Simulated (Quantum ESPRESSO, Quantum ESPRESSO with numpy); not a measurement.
```
! title: Band extrema and thermoelectric coefficients of Rb2Te
! method: DFT LDA, scalar-relativistic, plane waves, GBRV ultrasoft pseudopotentials
! program: Quantum ESPRESSO 7.5 and Quantum ESPRESSO with numpy post-processing
! settings of one run: cutoff 40 Ry, 6×6×6 k-mesh, fixed occupations, SCF threshold 1.00e-11 Ry
! cost: 6 runs, 2.5 min in all on 4 MPI ranks of Intel Xeon Platinum 8488C (Sapphire Rapids), shared host (the runs of this entry)
! notes: Semilocal functionals usually give gaps that are too small, and light masses that are too light along with them. Spin–orbit coupling is left out, which can shift and split bands of the heavier elements.
! gap: 1.808 eV, indirect
! valence-band maximum: X
! conduction-band minimum: Γ
! electron masses (mₑ): 0.277, 0.277, 0.277
! hole valleys: 3
! hole masses along [100], from the top branch down (mₑ): 2.93, 2.93
! hole masses along [111], from the top branch down (mₑ): 4.97, 1.17
! Seebeck coefficient at 300 K, n-type 1e19 cm⁻³ (x, y, z): -149, -149, -149 µV/K
! Seebeck coefficient at 300 K, p-type 1e19 cm⁻³ (x, y, z): 617, 617, 617 µV/K
CELL_PARAMETERS angstrom
0.00000 4.13051 4.13051
4.13051 0.00000 4.13051
4.13051 4.13051 0.00000
ATOMIC_POSITIONS crystal
Rb 0.25000 0.25000 0.25000
Rb 0.75000 0.75000 0.75000
Te 0.00000 0.00000 0.00000
```

[Launcher and loader lines and one remark on files are left out of these logs.]

[Logs are printed without paths, hosts, clocks, repeated set-up lines and the standing remarks that a program may print on its own settings, such as how far it seeks lower states.]

[Hosts, paths, dates, database ids (printed as entryN), source tags and the programs' standing remarks are cut or masked in the printed files.]
